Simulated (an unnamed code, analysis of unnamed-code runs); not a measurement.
# Spin states of V_Li in Li2ZnCl4 (Fd-3m)

Aim: which arrangement of moments on the neighbours of V_Li in Li2ZnCl4 (Fd-3m) lies lowest at charge 0? Model: a cell of 56 host atoms with 1 Li taken out, one relaxed structure.

Main program and level: unnamed code; plane-wave PAW DFT, PBEsol; single point of a defect supercell from a chosen pattern of moments, total moment held; PAW set soft_1.

## 1. The starting structure

The cell holds 55 atoms: 15 Li, 8 Zn and 32 Cl. Its edges and angles: a = 10.232 Å, b = 10.232 Å, c = 10.232 Å, α = 90.0°, β = 90.0°, γ = 90.0°. It derives from Li2ZnCl4 (space group Fd-3m). Nearest the centre at fractional (0.625, 0.625, 0.625): Cl50 at 2.53 Å, Cl55 at 2.53 Å, Cl39 at 2.53 Å, Cl47 at 2.54 Å, Cl25 at 2.54 Å, Cl43 at 2.54 Å, Li14 at 3.50 Å, Li1 at 3.51 Å.

The cell's shortest repeat is 10.2 Å.

## 2. The first start

Dangling bonds can carry their moments parallel or opposed, and an SCF tends to stay where it starts, so several patterns are tried without symmetry.

Starting moments of +1, −1 or 0 μB sit on Cl50, Cl55, Cl39 and Cl47; their sum is held.

Input file signs.q0_M1.pbesol.0/input.yaml:

```yaml
crystal:
  lattice:
    - [10.23227833, 0.0, 0.0]
    - [0.0, 10.23227833, 0.0]
    - [0.0, 0.0, 10.23227833]
  atoms:
    - { symbol: Li, position: [0.3824310699, 0.38301613284, 0.63097360246] }
    - { symbol: Li, position: [0.37482892389, 0.87556008033, 0.12506330953] }
    - { symbol: Li, position: [0.87468473336, 0.37575098215, 0.12531490456] }
    - { symbol: Li, position: [0.86733272509, 0.8678913712, 0.61945307166] }
    - { symbol: Li, position: [0.37489619591, 0.12571933058, 0.87521723606] }
    - { symbol: Li, position: [0.38249848636, 0.63141541192, 0.38246135396] }
    - { symbol: Li, position: [0.87464148179, 0.12573153808, 0.37549575933] }
    - { symbol: Li, position: [0.86739228998, 0.61973403839, 0.86754250546] }
    - { symbol: Li, position: [0.12473749762, 0.1255268504, 0.62544730191] }
    - { symbol: Li, position: [0.12478234039, 0.62567086991, 0.12513209858] }
    - { symbol: Li, position: [0.62473220997, 0.12542594764, 0.12541127681] }
    - { symbol: Li, position: [0.12489489781, 0.37560133191, 0.87534404421] }
    - { symbol: Li, position: [0.12473616489, 0.87545367968, 0.37537220981] }
    - { symbol: Li, position: [0.63050338723, 0.38315255226, 0.38288008558] }
    - { symbol: Li, position: [0.61918371472, 0.86796148126, 0.86789116736] }
    - { symbol: Zn, position: [-0.00297965888, -0.00207083635, -0.00241014259] }
    - { symbol: Zn, position: [0.00275997123, 0.50137531724, 0.50096940001] }
    - { symbol: Zn, position: [0.50040572985, 0.00341347391, 0.50097046554] }
    - { symbol: Zn, position: [0.50059769988, 0.50131306913, 0.00310468916] }
    - { symbol: Zn, position: [0.25248870969, 0.25324381615, 0.25310366282] }
    - { symbol: Zn, position: [0.24702328894, 0.74993003674, 0.74959812168] }
    - { symbol: Zn, position: [0.74905828078, 0.24773076665, 0.74963738077] }
    - { symbol: Zn, position: [0.74918322047, 0.74982879773, 0.24741525187] }
    - { symbol: Cl, position: [0.37801609722, 0.12341723651, 0.12306191443] }
    - { symbol: Cl, position: [0.3771203437, 0.62577516242, 0.62516555824] }
    - { symbol: Cl, position: [0.87821201813, 0.11928919518, 0.62182614864] }
    - { symbol: Cl, position: [0.8783429314, 0.62210111654, 0.11893658548] }
    - { symbol: Cl, position: [0.37096131996, 0.37176233111, 0.8754451965] }
    - { symbol: Cl, position: [0.37088714069, 0.87590151216, 0.37127096834] }
    - { symbol: Cl, position: [0.87508337287, 0.37177314039, 0.37140118401] }
    - { symbol: Cl, position: [0.86901612934, 0.86985679235, 0.86941683582] }
    - { symbol: Cl, position: [0.38057262756, 0.38139407593, 0.38110368647] }
    - { symbol: Cl, position: [0.37464731789, 0.8795057709, 0.8791588702] }
    - { symbol: Cl, position: [0.87871841692, 0.37526456671, 0.87921788539] }
    - { symbol: Cl, position: [0.878730042, 0.87946058397, 0.37503652588] }
    - { symbol: Cl, position: [0.37120350683, 0.13167869699, 0.62884901761] }
    - { symbol: Cl, position: [0.37123190654, 0.62913899143, 0.13135527938] }
    - { symbol: Cl, position: [0.8714752375, 0.12778621612, 0.12753233509] }
    - { symbol: Cl, position: [0.87262264959, 0.62558122506, 0.625270338], spin: -1.0 }
    - { symbol: Cl, position: [0.13107690795, 0.37219962376, 0.62884597906] }
    - { symbol: Cl, position: [0.12696687013, 0.87239238078, 0.12747014585] }
    - { symbol: Cl, position: [0.62831706961, 0.37210920838, 0.1314904077] }
    - { symbol: Cl, position: [0.62473424335, 0.87340873774, 0.62531163944] }
    - { symbol: Cl, position: [0.12694364884, 0.12784143966, 0.87204464504] }
    - { symbol: Cl, position: [0.1310959435, 0.62913316956, 0.37169893927] }
    - { symbol: Cl, position: [0.62827430332, 0.13171035017, 0.37178363279] }
    - { symbol: Cl, position: [0.62485472429, 0.62544411004, 0.87287236409], spin: 1.0 }
    - { symbol: Cl, position: [0.12259060848, 0.37880421574, 0.12311775425] }
    - { symbol: Cl, position: [0.11866014341, 0.87909135438, 0.62177009028] }
    - { symbol: Cl, position: [0.62472566594, 0.37760523255, 0.62526078498], spin: 0.0 }
    - { symbol: Cl, position: [0.62131433278, 0.87895614132, 0.11901716596] }
    - { symbol: Cl, position: [0.12253279706, 0.12338990555, 0.37867251373] }
    - { symbol: Cl, position: [0.11869171877, 0.62202523321, 0.87877637528] }
    - { symbol: Cl, position: [0.62125605186, 0.11934933195, 0.87885006871] }
    - { symbol: Cl, position: [0.62482064937, 0.62563578359, 0.37746984269], spin: 1.0 }
  host:
    repeats: [1, 1, 1]
    atoms:
      - { symbol: Li, position: [0.375, 0.375, 0.625] }
      - { symbol: Li, position: [0.375, 0.875, 0.125] }
      # ... 54 more atoms of the perfect host
  symmetry: { detect: false }
basis:
  ecutwfc: 420
  xc_grid: 2
hamiltonian:
  xc: pbesol
  pseudopotentials: { kind: paw, paw: { folder: soft_1 }, xc_functional: pbe }
kpoints:
  mp_grid: { grid: [1, 1, 1] }
magnetization:
  spin_polarized: true
  initial_magnetization: 1
  spin_locking: { lock_magnetization: hard }
scf:
  occupations: { method: fermi_dirac, width: 0.01 }
  max_iter: 80
  lower_state_search: "off"
output:
  forces: true
```

The run is started by

```console
$ dft run input.yaml --threads 4 --pin off --max-ram 7536MiB --backend cpu --events-out ev --progress --plain --runs-dir out
```

Numbers of over 12 decimals in the logs are rounded to 6 here.

What it wrote:

```text
[... repeated set-up lines and file paths are left out, and long positions are rounded to six places ...]
Engine: dft, aarch64-unknown-linux-gnu
Pseudopotentials: kind: paw
Pseudopotential: Li, paw, valence charge 3, recommended cutoff 420 eV (normal), soft_1/Li.paw
Pseudopotential: Zn, paw, valence charge 12, recommended cutoff 420 eV (normal), soft_1/Zn.paw
Pseudopotential: Cl, paw, valence charge 7, recommended cutoff 420 eV (normal), soft_1/Cl.paw
Functional definition: PBEsol
  exchange = pbesol_x
  correlation = pbesol_c
Crystal: 55 atoms, lattice volume = 1071.315 Å³
Basis set: ecut = 420 eV, 20863 PW (Γ), exchange–correlation on 144×144×144 points (8 copies of the dense FFT grid, shifted against one another)
Bands: 238, of which v1, the nominal top of the filled ones, is band 183 counted from 1 (182 counted from 0)
Symmetry: 1 space group operations
k-points: 1
Non-local potential: Li, projectors of the file, l = 0: 3, l = 1: 2, l = 2: 1
Non-local potential: Zn, projectors of the file, l = 0: 2, l = 1: 2, l = 2: 3, l = 3: 1
Non-local potential: Cl, projectors of the file, l = 0: 2, l = 1: 2, l = 2: 1
PAW form: soft (Blöchl's): semilocal exchange-correlation on the pseudo side does not see the compensation charge
PAW frozen core: Zn, regenerated for the run's functional, and the local potential with it (the file was generated under x = pbe(κ = 0.804, μ = 0.219515), c = pbe(β = 0.066725))
PAW frozen core: Cl, regenerated for the run's functional, and the local potential with it (the file was generated under x = pbe(κ = 0.804, μ = 0.219515), c = pbe(β = 0.066725))
PAW one-centre angular grid: Li, 110 points (default); XC on 64 Gauss nodes
PAW one-centre angular grid: Zn, 590 points (default); XC on 64 Gauss nodes
PAW one-centre angular grid: Cl, 110 points (default); XC on 64 Gauss nodes
Initial density: superposition of atomic densities (chi_scale 0.1, normalization cell, long waves kept (reshape's long-wave potential 0.20 eV rms))
Starting moments: Σ|m| = 3 μB on 3 of 55 sites
Initial wavefunctions: pseudopotential atomic-orbital guess
Functional: x = pbesol(κ = 0.804, μ = 0.123457), c = pbesol(β = 0.046)
SCF iter   1: F=—  HF=-63336.022247 eV  |F-HF|=—  |Δ(HF+E_count)|=         —  Δρ=4.29e-2 (↑4.29e-2 ↓4.26e-2)  dr2=5.10e1  dr2_m=4.73e-1  M=1.000 μB ∫|m|=1.266 μB  β_m=0.30  ethr=3.10e-3  ⟨swp⟩=7.0  Hψ=2277  notcnv=0  defer=72
preconditioner: auto → Resta (q_TF=auto, 2.280 Å⁻¹)  ε∞=3.3  [insulator: Δε(μ)=0.086 eV  Ē_g=13.602 eV  σ=0.010 eV  W_gap=0.97  n_scr=202 (ndim 8)  ℏωp=20.8 eV  f_vac=0.001  D(μ)=2.65/eV (n_scr^D=6)  ε∞_Penn≈3.3]
spin=Collinear: Resta preconditioning applied to the charge; magnetization (m = ρ↑ − ρ↓) channel mixes plain (no charge-response kernel on spin).
SCF iter   2: F=—  HF=-63322.215819 eV  |F-HF|=—  |Δ(HF+E_count)|=    1.38e1  Δρ=2.05e-2 (↑1.99e-2 ↓2.05e-2)  dr2=1.29e1  dr2_m=3.93e-1  M=1.000 μB ∫|m|=1.207 μB  β_m=0.30  ethr=3.10e-3  ⟨swp⟩=3.0  Hψ=852  notcnv=0  defer=94
SCF iter   3: F=—  HF=-63318.763271 eV  |F-HF|=—  |Δ(HF+E_count)|=    3.45e0  Δρ=8.60e-3 (↑6.39e-3 ↓8.60e-3)  dr2=2.40e0  dr2_m=2.23e-1  M=1.000 μB ∫|m|=1.165 μB  β_m=0.30  ethr=3.10e-3  ⟨swp⟩=3.0  Hψ=682  notcnv=0  defer=94
SCF iter   4: F=—  HF=-63318.419535 eV  |F-HF|=—  |Δ(HF+E_count)|=   3.44e-1  Δρ=7.05e-3 (↑4.76e-3 ↓7.05e-3)  dr2=1.08e0  dr2_m=1.83e-1  M=1.000 μB ∫|m|=1.105 μB  β_m=0.30  ethr=6.58e-4  ⟨swp⟩=2.0  Hψ=564  notcnv=0  defer=94
SCF iter   5: F=—  HF=-63318.384577 eV  |F-HF|=—  |Δ(HF+E_count)|=   3.50e-2  Δρ=4.46e-3 (↑3.59e-3 ↓4.46e-3)  dr2=5.78e-1  dr2_m=7.14e-2  M=1.000 μB ∫|m|=1.096 μB  β_m=0.30  ethr=2.95e-4  ⟨swp⟩=2.5  Hψ=659  notcnv=0  defer=94
SCF iter   6: F=—  HF=-63318.553446 eV  |F-HF|=—  |Δ(HF+E_count)|=   1.69e-1  Δρ=5.58e-3 (↑2.53e-3 ↓5.58e-3)  dr2=9.75e-1  dr2_m=8.45e-2  M=1.000 μB ∫|m|=1.101 μB  β_m=0.30  ethr=1.58e-4  ⟨swp⟩=3.0  Hψ=771  notcnv=0  defer=94
[...]
SCF iter  17: F=—  HF=-63318.588795 eV  |F-HF|=—  |Δ(HF+E_count)|=   9.20e-4  Δρ=1.23e-5 (↑5.19e-6 ↓1.23e-5)  dr2=3.34e-6  dr2_m=3.34e-7  M=1.000 μB ∫|m|=1.063 μB  β_m=0.78  ethr=8.85e-9  ⟨swp⟩=2.0  Hψ=422  notcnv=0  defer=94
SCF iter  18: F=—  HF=-63318.588795 eV  |F-HF|=—  |Δ(HF+E_count)|=   3.89e-8  Δρ=5.14e-6 (↑2.93e-6 ↓5.14e-6)  dr2=5.74e-7  dr2_m=4.81e-8  M=1.000 μB ∫|m|=1.063 μB  β_m=0.68  ethr=9.14e-10  ⟨swp⟩=2.0  Hψ=657  notcnv=0  defer=94
iter 19 did not close the SCF: its close was put off for a magnetic moment that had not settled (scf_convergence_deferred on its scf_iter line)
SCF iter  19: F=-63318.588794 eV  HF=-63318.588794 eV  |F-HF|=5.53e-8  |Δ(HF+E_count)|=   4.95e-8  Δρ=1.80e-6 (↑9.47e-7 ↓1.80e-6)  dr2=9.08e-8  dr2_m=7.77e-9  M=1.000 μB ∫|m|=1.063 μB  β_m=0.65  ethr=2.74e-11  ⟨swp⟩=2.0  Hψ=1473  notcnv=0
SCF iter  20: F=—  HF=-63318.588794 eV  |F-HF|=—  |Δ(HF+E_count)|=   1.68e-8  Δρ=2.68e-6 (↑3.71e-7 ↓2.68e-6)  dr2=2.09e-7  dr2_m=1.63e-8  M=1.000 μB ∫|m|=1.063 μB  β_m=0.48  ethr=2.49e-11  ⟨swp⟩=2.0  Hψ=656  notcnv=0  defer=94
iter 21 did not close the SCF: its close was put off for a magnetic moment that had not settled (scf_convergence_deferred on its scf_iter line)
SCF iter  21: F=-63318.588794 eV  HF=-63318.588794 eV  |F-HF|=3.38e-9  |Δ(HF+E_count)|=   9.15e-9  Δρ=5.37e-7 (↑2.16e-7 ↓5.37e-7)  dr2=8.68e-9  dr2_m=7.83e-10  M=1.000 μB ∫|m|=1.063 μB  β_m=0.53  ethr=2.49e-11  ⟨swp⟩=2.0  Hψ=1095  notcnv=0
iter 22 did not close the SCF: its close was put off for a magnetic moment that had not settled (scf_convergence_deferred on its scf_iter line)
SCF iter  22: F=-63318.588794 eV  HF=-63318.588794 eV  |F-HF|=7.19e-9  |Δ(HF+E_count)|=   2.21e-9  Δρ=5.81e-7 (↑1.27e-7 ↓5.81e-7)  dr2=1.00e-8  dr2_m=7.46e-10  M=1.000 μB ∫|m|=1.063 μB  β_m=0.53  ethr=2.38e-12  ⟨swp⟩=1.0  Hψ=1081  notcnv=0
SCF iter  23: F=-63318.588794 eV  HF=-63318.588794 eV  |F-HF|=2.91e-11  |Δ(HF+E_count)|=    0.00e0  Δρ=1.49e-7 (↑7.11e-8 ↓1.49e-7)  dr2=7.81e-10  dr2_m=5.46e-11  M=1.000 μB ∫|m|=1.063 μB  ethr=2.38e-12  ⟨swp⟩=1.0  Hψ=901  notcnv=0
SCF 1 converged in 23 iterations: F = -63318.588794 eV  dr2 = 7.81e-10
[...]
SCF converged after 23 iterations
Stability checked in part: among states of this total moment the steps that led to this state did not find it unstable. No probe was made; neither looks for a lower state of another moment (fixed_total_moment; see scf.lower_state_search)
Magnetization: 1.0000 μB (183.0000 up, 182.0000 down)
Absolute magnetization: 1.0638 μB (∫|ρ↑−ρ↓|, with the PAW one-centre terms)
Spin contamination: 0.0003 ħ² per cell (⟨S²⟩ above its minimum at these occupations)
Per-site moments (μB) at R_I (Å): [(0.000261062, 1.023220), (9.042662970507728e-5, 1.038051), (8.811934692211347e-5, 1.038822), [... 52 left out ...]
Free energy (F): -63318.588794 eV
Harris-Foulkes:  -63318.588794 eV  (|F-HF|=2.91e-11)
Internal energy: -63318.584369 eV  (E = F + TS)
E sigma→0 (E₀):  -63318.586582 eV
Entropy (-TS):   -0.004425 eV (-0.080 meV/atom)
Fermi energy:    2.151189 (↑ 4.206775, ↓ 2.150339) eV
--- Per-component energies (eV) ---
  E_band       = -2067.360800
  E_kinetic    = 6308.726648
  E_local      = -28240.730411  (includes V_loc(G=0)·N_el)
  E_nonlocal   = 7312.183099
  E_hartree    = 10287.858370
  E_xc         = -4156.840983
  E_vxc        = -4293.879941  (∫ρ·V_xc dr)
  E_paw        = -35767.244863  (= ΣΔE_a)
  E_vpaw       = -3729.382228  (= ΣTr[D̂ρ^β])
  E_aug_tail   = 0.005349  (compensation charges beyond the density's cutoff)
  E_ewald      = -19071.430257
  E_core_change = 8.888677  (= ΣΔE_core)
  E_smearing   = -0.004425  (= −TS)
  E_closure    = -0.000000  (closes the sum)
  Σ components = -63318.588794   (vs F -63318.588794, Δ=0.00e0)
--- Forces (eV/Å), atoms counted from 1 ---
  atom   1  Li    -0.00147054     0.00191999     0.00182023
  atom   2  Li    -0.00010548    -0.00059894     0.00208955
  [... 3 atoms left out ...]
  atom   6  Li    -0.00099509     0.00135476     0.00231904
  [... 1 atom left out ...]
  atom   8  Li    -0.00040116    -0.00076250     0.00087436
  [... 5 atoms left out ...]
  atom  14  Li     0.00265845    -0.00032369    -0.00102840
  [... 10 atoms left out ...]
  atom  25  Cl     0.00054255    -0.00237951     0.00060574
  [... 13 atoms left out ...]
  atom  39  Cl    -0.00131779    -0.00049468    -0.00105361
  [... 3 atoms left out ...]
  atom  43  Cl     0.00077218    -0.00212459    -0.00040260
  [... 3 atoms left out ...]
  atom  47  Cl    -0.00027398     0.00179431    -0.00037436
  [... 2 atoms left out ...]
  atom  50  Cl     0.00026077     0.00457927    -0.00123543
  [... 4 atoms left out ...]
  atom  55  Cl     0.00010399    -0.00147172     0.00242190
  max |Σ_I F_I| component: 1.74e-5 eV/Å
```

Wall time 22 s (4 threads of Arm Neoverse V2, shared host); peak memory 1.6 GiB.

In the SCF lines HF is the Harris–Foulkes energy and dr2 the Hartree energy of the density residual, in eV; the loop may stop once dr2 is under the threshold and the program's other checks hold. Hψ counts applications of the Hamiltonian.

## 3. All starts

The runs differ in the starting moments and the total held.

| functional | start | total (μB) | E = F + TS over the lowest (eV) | Cl50 | Cl55 | Cl39 | Cl47 | ∫\|m\| (μB) |
| --- | --- | --- | --- | --- | --- | --- | --- | --- |
| PBEsol | 0 1 -1 1 | 1 | 0.000 | 0.06 | 0.06 | 0.06 | 0.06 | 1.06 |
| PBEsol | -1 1 1 0 | 1 | 0.000 | 0.06 | 0.06 | 0.06 | 0.06 | 1.06 |
| PBEsol | 1 0 1 1 | 3 | 4.189 | 0.09 | 0.09 | 0.09 | 0.09 | 3.01 |
| PBEsol | 0 0 1 0 | 1 | 0.000 | 0.06 | 0.06 | 0.06 | 0.06 | 1.06 |
| PBEsol | 1 0 0 0 | 1 | 0.000 | 0.06 | 0.06 | 0.06 | 0.06 | 1.06 |
| PBEsol | 1 1 0 1 | 3 | 4.189 | 0.09 | 0.09 | 0.09 | 0.09 | 3.01 |

## 4. Outcome

```
lowest total moment (PBEsol) : 1 μB
next total moment (PBEsol)   : 3 μB, 4.189 eV higher
```

Under PBEsol the 6 starts end in 2 distinct energies; a total of 1 μB lies lowest, 4.189 eV under 3 μB. In the lowest state the spheres of these neighbours hold 0.24 of the 1 μB, so most of the spin lies outside them or farther off. All runs stand on the structure relaxed at a total moment of 1 μB, which favours that state; relaxing each could change the order of states within some tenths of an eV. The smearing term reaches 15 meV, since levels at the Fermi energy are partly filled, so differences of that size aren't settled. What this leaves open: sampling at the zone centre alone can move energies of charged and open-shell states by tenths of an eV or more in cells of this size; PBEsol makes the gap too small and tends to spread out bound carriers.

[Logs are printed without paths, hosts, clocks, repeated set-up lines and the standing remarks that a program may print on its own settings, such as how far it seeks lower states.]

[Hosts, paths, dates, database ids (printed as entryN), source tags and the programs' standing remarks are cut or masked in the printed files.]

[For some hosts the program warned that the k-mesh of the response run may be too coarse for force constants and the static dielectric constant; such warnings are not shown here.]
